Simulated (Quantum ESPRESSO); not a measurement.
# Collinear magnetic orders of FePt3 (Isoferroplatinum) with Quantum ESPRESSO

Does FePt3 (Isoferroplatinum) prefer parallel or opposed moments, or none?

Program: Quantum ESPRESSO 7.5. Level of theory: PBE; plane waves with GBRV 1.5 PBE potentials, no spin-orbit coupling. Results are calculated unless marked as measured.

Report form: the programs' logs are mostly left out.

**1. Starting point**

The structure is cubic, space group Pm-3m (No. 221). Conventional cell: a = 3.864 Å, b = 3.864 Å, c = 3.864 Å, α = 90.00°, β = 90.00°, γ = 90.00°. Nearest to Fe lie 12 Pt at 2.73 Å. Nearest to Pt lie 4 Fe at 2.73 Å and 8 Pt at 2.73 Å. Farther neighbours are not listed.

The cell comes from the Crystallography Open Database.

**2. Run 1, typed as ferro +**

The signs are those of the starting moments on the seeded atoms, the atoms that are given a moment.

File pw.in:

```
&CONTROL
  calculation = 'scf'
  prefix = 'pwscf'
  outdir = './tmp'
  pseudo_dir = './pseudo'
  disk_io = 'nowf'
/
&SYSTEM
  ibrav = 0
  celldm(1) = 8
  nat = 4
  ntyp = 2
  ecutwfc = 40
  ecutrho = 280
  nbnd = 43
  occupations = 'smearing'
  smearing = 'fd'
  degauss = 0.00367493
  nspin = 2
  starting_magnetization(1) = 0.175
  starting_magnetization(2) = 0
/
&ELECTRONS
  conv_thr = 8d-09
  electron_maxstep = 150
  mixing_beta = 0.3
/
ATOMIC_SPECIES
Fe     55.8450 fe_pbe_v1.5.uspp.F.UPF
Pt    195.0840 pt_pbe_v1.4.uspp.F.UPF
CELL_PARAMETERS alat
   0.9127377181942    0.0000000000000    0.0000000000000
   0.0000000000000    0.9127377181942    0.0000000000000
   0.0000000000000    0.0000000000000    0.9127377181942
ATOMIC_POSITIONS crystal
Fe      0.0000000000    0.0000000000    0.0000000000
Pt      0.0000000000    0.5000000000    0.5000000000
Pt      0.5000000000    0.0000000000    0.5000000000
Pt      0.5000000000    0.5000000000    0.0000000000
K_POINTS automatic
8 8 8 0 0 0
```

The run is started by

```
OMP_NUM_THREADS=1 mpirun -n 4 pw.x -nk 4 -in pw.in > pw.out
```

It took 29 s on 4 MPI ranks of Arm Neoverse V2, shared host; peak memory 0.43 GiB; 1.9 min of CPU time.

Spin moment in the atom's sphere by atom:

```csv
atom,spin moment in the atom's sphere (μB)
Fe1,3.28
Pt2,0.35
Pt3,0.35
Pt4,0.35
```

Numbers from this step:

```
smearing term TS       : 0.03809 eV
magnetization          : 4.275 μB
absolute magnetization : 4.48 μB
final state            : ferromagnetic
```

Spin density in the ac plane at fractional y = 0.000, with atoms of Fe and Pt within 0.2 Å of it.

Ten even steps from '0' (-0.1 e/Å³) to '9' (6.8 e/Å³), each cell a mean:
```
74100000000025
21000000000002
00000000000000
00000000000000
00000000000000
00000000000000
00000000000000
00000000000000
00000000000000
00000000000000
00000000000000
11000000000001
63100000000014
96100000000027
```
Columns run along a (3.9 Å), rows up along c (3.9 Å). Atoms in or near the plane, at fractional coordinates: Fe at (0.00, 0.00), Pt at (0.50, 0.50).

Valence density in the ac plane at fractional y = 0.000, with atoms of Fe and Pt within 0.2 Å of it. It is the smooth field of the valence electrons, not physical close to the nuclei.

Ten steps, logarithmic in the rise over the least value, from '_' (-6 e/Å³) to '@' (21 e/Å³), each cell a mean:
```
@@@@##****************##%%@@
%%%%##******************##%%
####**********************##
**********##########********
********######%%######******
********##%%%%##%%####******
******####%%##__##%%##******
******####%%%%##%%####******
********####%%%%%%####******
**********##########********
##**********####************
######******************####
@@@@##****************##%%@@
@@@@####**************##%%@@
```
Columns run along a (3.9 Å), rows up along c (3.9 Å). Atoms in or near the plane, at fractional coordinates: Fe at (0.00, 0.00), Pt at (0.50, 0.50).

**3. Start 2: antiferro q=(0,1/2,1/2) +−**

This order needs a doubled cell of 8 atoms. The wavevector q is in fractions of the reciprocal vectors of the crystal's primitive cell, as the cells of these inputs are built from it; moments change sign between cells as cos(2π q·R).

File pw.in:

```
&CONTROL
  calculation = 'scf'
  prefix = 'pwscf'
  outdir = './tmp'
  pseudo_dir = './pseudo'
  disk_io = 'nowf'
/
&SYSTEM
  ibrav = 0
  celldm(1) = 8
  nat = 8
  ntyp = 3
  ecutwfc = 40
  ecutrho = 280
  nbnd = 79
  occupations = 'smearing'
  smearing = 'fd'
  degauss = 0.00367493
  nspin = 2
  starting_magnetization(1) = 0.175
  starting_magnetization(2) = -0.175
  starting_magnetization(3) = 0
/
&ELECTRONS
  conv_thr = 1.6d-08
  electron_maxstep = 150
  mixing_beta = 0.3
/
ATOMIC_SPECIES
Fe1    55.8450 fe_pbe_v1.5.uspp.F.UPF
Fe2    55.8450 fe_pbe_v1.5.uspp.F.UPF
Pt    195.0840 pt_pbe_v1.4.uspp.F.UPF
CELL_PARAMETERS alat
   0.9127377181942    0.0000000000000    0.0000000000000
   0.0000000000000    1.8254754363885    0.0000000000000
   0.0000000000000    0.9127377181942    0.9127377181942
ATOMIC_POSITIONS crystal
Fe1     0.0000000000    0.0000000000    0.0000000000
Fe2     0.0000000000    0.5000000000    0.0000000000
Pt      0.0000000000    0.0000000000    0.5000000000
Pt      0.0000000000    0.5000000000    0.5000000000
Pt      0.5000000000    0.7500000000    0.5000000000
Pt      0.5000000000    0.2500000000    0.5000000000
Pt      0.5000000000    0.2500000000    0.0000000000
Pt      0.5000000000    0.7500000000    0.0000000000
K_POINTS automatic
8 4 8 0 0 0
```

It took 3.5 min on 4 MPI ranks; peak memory 0.93 GiB; 14 min of CPU time.

Spin moment in the atom's sphere by atom:

```csv
atom,spin moment in the atom's sphere (μB)
Fe1,3.30
Fe2,-3.30
Pt3,0.00
Pt4,0.00
Pt5,0.00
Pt6,0.00
Pt7,0.00
Pt8,0.00
```

This step gave:

```yaml
smearing_term_ts: 0.05096 eV
magnetization: 0 μB
absolute_magnetization: 7.165 μB
final_state: antiferromagnetic
```

Spin density in the bc plane at fractional x = 0.000, with atoms of Fe and Pt within 0.2 Å of it.

Values in e/Å³, 8 rows by 16 columns, each cell a mean:
```
 3.6  2.0  0.2  0.0  0.0  0.0 -0.1 -0.9 -3.6 -2.0 -0.2  0.0  0.0  0.0  0.1  0.9
 0.1  0.4  0.2  0.0  0.0  0.0  0.0  0.0 -0.1 -0.4 -0.2  0.0  0.0  0.0  0.0  0.0
 0.0  0.0  0.0  0.0  0.0  0.0  0.0  0.0  0.0  0.0  0.0  0.0  0.0  0.0  0.0  0.0
 0.0  0.0  0.0  0.0  0.0  0.0  0.0  0.0  0.0  0.0  0.0  0.0  0.0  0.0  0.0  0.0
 0.0  0.0  0.0  0.0  0.0  0.0  0.0  0.0  0.0  0.0  0.0  0.0  0.0  0.0  0.0  0.0
 0.0  0.0  0.0  0.0  0.0  0.0  0.0  0.0  0.0  0.0  0.0  0.0  0.0  0.0  0.0  0.0
 0.1  0.0  0.0  0.0  0.0 -0.1 -0.6 -0.7 -0.1  0.0  0.0  0.0  0.0  0.1  0.6  0.7
 3.6  0.5  0.0  0.0  0.0 -0.1 -0.8 -4.4 -3.6 -0.5  0.0  0.0  0.0  0.1  0.8  4.4
```
Columns run along b (7.7 Å), rows up along c (5.5 Å). Atoms in or near the plane, at fractional coordinates: Fe at (0.00, 0.00), Fe at (0.50, 0.00), Pt at (0.00, 0.50), Pt at (0.50, 0.50).

Valence density in the bc plane at fractional x = 0.000, with atoms of Fe and Pt within 0.2 Å of it. It is the smooth field of the valence electrons, not physical close to the nuclei.

Ten even steps from '_' (-6 e/Å³) to '@' (22 e/Å³), each cell a mean:
```
@@%%--::::::::::::::++@@%%--::::::::::::::++
==++--::::::::::::::::==++--::::::::::::::::
::::::::::::::::::::::::::::::::::::::::::::
::::::::::::::::::::::::::::::::::::::::::::
::::::::::::::::::--::::::::::::::::::::--::
--::::::::::::::--====--::::::::::::::--====
----::::::::::::::==::----::::::::::::::==::
__----::::::::::::----__----::::::::::::----
======::::::::::::::--======::::::::::::::--
------::::::::::::::::------::::::::::::::::
::::::::::::::::::::::::::::::::::::::::::::
::::::::::::::::::::::::::::::::::::::::::::
::::::::::::::::::----::::::::::::::::::----
++::::::::::::::::++%%++::::::::::::::::++%%
@@++::::::::::::::==@@@@++::::::::::::::==@@
```
Columns run along b (7.7 Å), rows up along c (5.5 Å). Atoms in or near the plane, at fractional coordinates: Fe at (0.00, 0.00), Fe at (0.50, 0.00), Pt at (0.00, 0.50), Pt at (0.50, 0.50).

**4. Start 3: antiferro q=(0,0,1/2) +−**

This order needs a doubled cell of 8 atoms.

File pw.in:

```
&CONTROL
  calculation = 'scf'
  prefix = 'pwscf'
  outdir = './tmp'
  pseudo_dir = './pseudo'
  disk_io = 'nowf'
/
&SYSTEM
  ibrav = 0
  celldm(1) = 8
  nat = 8
  ntyp = 3
  ecutwfc = 40
  ecutrho = 280
  nbnd = 79
  occupations = 'smearing'
  smearing = 'fd'
  degauss = 0.00367493
  nspin = 2
  starting_magnetization(1) = 0.175
  starting_magnetization(2) = -0.175
  starting_magnetization(3) = 0
/
&ELECTRONS
  conv_thr = 1.6d-08
  electron_maxstep = 150
  mixing_beta = 0.3
/
ATOMIC_SPECIES
Fe1    55.8450 fe_pbe_v1.5.uspp.F.UPF
Fe2    55.8450 fe_pbe_v1.5.uspp.F.UPF
Pt    195.0840 pt_pbe_v1.4.uspp.F.UPF
CELL_PARAMETERS alat
   0.9127377181942    0.0000000000000    0.0000000000000
   0.0000000000000    0.9127377181942    0.0000000000000
   0.0000000000000    0.0000000000000    1.8254754363885
ATOMIC_POSITIONS crystal
Fe1     0.0000000000    0.0000000000    0.0000000000
Fe2     0.0000000000    0.0000000000    0.5000000000
Pt      0.0000000000    0.5000000000    0.2500000000
Pt      0.0000000000    0.5000000000    0.7500000000
Pt      0.5000000000    0.0000000000    0.2500000000
Pt      0.5000000000    0.0000000000    0.7500000000
Pt      0.5000000000    0.5000000000    0.0000000000
Pt      0.5000000000    0.5000000000    0.5000000000
K_POINTS automatic
8 8 4 0 0 0
```

Wall time 3.4 min (4 MPI ranks); peak memory 0.85 GiB; 14 min of CPU time.

Spin moment in the atom's sphere by atom:

```csv
atom,spin moment in the atom's sphere (μB)
Fe1,3.33
Fe2,-3.33
Pt3,0.00
Pt4,0.00
Pt5,0.00
Pt6,0.00
Pt7,0.16
Pt8,-0.16
```

This step gave:

```
smearing term TS       : 0.05369 eV
magnetization          : 0 μB
absolute magnetization : 7.416 μB
final state            : antiferromagnetic
```

**5. Run 4 (antiferro q=(1/2,1/2,1/2) +−)**

The cell is doubled to 8 atoms to hold this order.

File pw.in:

```
&CONTROL
  calculation = 'scf'
  prefix = 'pwscf'
  outdir = './tmp'
  pseudo_dir = './pseudo'
  disk_io = 'nowf'
/
&SYSTEM
  ibrav = 0
  celldm(1) = 8
  nat = 8
  ntyp = 3
  ecutwfc = 40
  ecutrho = 280
  nbnd = 79
  occupations = 'smearing'
  smearing = 'fd'
  degauss = 0.00367493
  nspin = 2
  starting_magnetization(1) = 0.175
  starting_magnetization(2) = -0.175
  starting_magnetization(3) = 0
/
&ELECTRONS
  conv_thr = 1.6d-08
  electron_maxstep = 150
  mixing_beta = 0.3
/
ATOMIC_SPECIES
Fe1    55.8450 fe_pbe_v1.5.uspp.F.UPF
Fe2    55.8450 fe_pbe_v1.5.uspp.F.UPF
Pt    195.0840 pt_pbe_v1.4.uspp.F.UPF
CELL_PARAMETERS alat
   1.8254754363885    0.0000000000000    0.0000000000000
   0.9127377181942    0.9127377181942    0.0000000000000
   0.9127377181942    0.0000000000000    0.9127377181942
ATOMIC_POSITIONS crystal
Fe1     0.0000000000    0.0000000000    0.0000000000
Fe2     0.5000000000    0.0000000000    0.0000000000
Pt      0.5000000000    0.5000000000    0.5000000000
Pt      0.0000000000    0.5000000000    0.5000000000
Pt      0.0000000000    0.0000000000    0.5000000000
Pt      0.5000000000    0.0000000000    0.5000000000
Pt      0.0000000000    0.5000000000    0.0000000000
Pt      0.5000000000    0.5000000000    0.0000000000
K_POINTS automatic
4 8 8 0 0 0
```

Run time: 1.9 min. Hardware: 4 MPI ranks; peak memory 0.77 GiB.

Numbers from this step:

```yaml
smearing_term_ts: 0.05441 eV
magnetization: 0 μB
absolute_magnetization: 7.386 μB
final_state: antiferromagnetic
largest_moment: 3.372 μB
```

**6. Run 5 (no spin polarisation)**

File pw.in:

```
&CONTROL
  calculation = 'scf'
  prefix = 'pwscf'
  outdir = './tmp'
  pseudo_dir = './pseudo'
  disk_io = 'nowf'
/
&SYSTEM
  ibrav = 0
  celldm(1) = 8
  nat = 4
  ntyp = 2
  ecutwfc = 40
  ecutrho = 280
  nbnd = 42
  occupations = 'smearing'
  smearing = 'fd'
  degauss = 0.00367493
/
&ELECTRONS
  conv_thr = 8d-09
  electron_maxstep = 150
  mixing_beta = 0.3
/
ATOMIC_SPECIES
Fe     55.8450 fe_pbe_v1.5.uspp.F.UPF
Pt    195.0840 pt_pbe_v1.4.uspp.F.UPF
CELL_PARAMETERS alat
   0.9127377181942    0.0000000000000    0.0000000000000
   0.0000000000000    0.9127377181942    0.0000000000000
   0.0000000000000    0.0000000000000    0.9127377181942
ATOMIC_POSITIONS crystal
Fe      0.0000000000    0.0000000000    0.0000000000
Pt      0.0000000000    0.5000000000    0.5000000000
Pt      0.5000000000    0.0000000000    0.5000000000
Pt      0.5000000000    0.5000000000    0.0000000000
K_POINTS automatic
8 8 8 0 0 0
```

It took 21 s on 4 MPI ranks; peak memory 0.36 GiB.

Numbers from this step:

| Property | Result |
| --- | --- |
| smearing term TS | 0.07139 eV |
| final state | non-magnetic (no spin polarisation) |

**7. The states side by side**

An order is kept where moments of 0.15 μB or more survive with the typed signs; meshes match where a doubled cell samples the same k points as the first cell.

Orders:

```csv
start,final state,typed order kept,energy over the lowest (meV a seeded atom),largest site moment (μB),net moment (μB a cell of the first run),mesh matched,CPU time (s)
ferro +,ferromagnetic,yes,96.23,3.278,4.275,yes,115.5
"antiferro q=(0,1/2,1/2) +-",antiferromagnetic,yes,0,3.297,0,yes,828.5
"antiferro q=(0,0,1/2) +-",antiferromagnetic,yes,18.38,3.328,0,yes,812.9
"antiferro q=(1/2,1/2,1/2) +-",antiferromagnetic,yes,100.9,3.372,0,yes,467
no spin polarisation,non-magnetic,-,1196,0,0,yes,82.12
```

**8. Outcome**

```json
{"lowest state found": "antiferromagnetic (from antiferro q=(0,1/2,1/2) +-)", "largest site moment": "3.30 μB", "next state with moments": "antiferromagnetic, 18.4 meV a seeded atom higher", "state without moments": "1196 meV a seeded atom higher"}
```

**Reading.** Forming the moments gains more than four times the spread of the orders, as local moments do. Only these 5 starts were compared; other wavevectors, canted and longer-period orders were not.

[Logs and program files are shortened in this print: banners, set-up blocks, solver, clock and traceback lines can be left out without a mark of their own.]

[Logs are printed without paths, hosts, clocks, repeated set-up lines and the standing remarks that a program may print on its own settings, such as how far it seeks lower states.]

[Hosts, paths, dates, database ids (printed as entryN), source tags and the programs' standing remarks are cut or masked in the printed files.]

[Where a cell is said to come from a database of computed structures, the database is the Materials Project.]
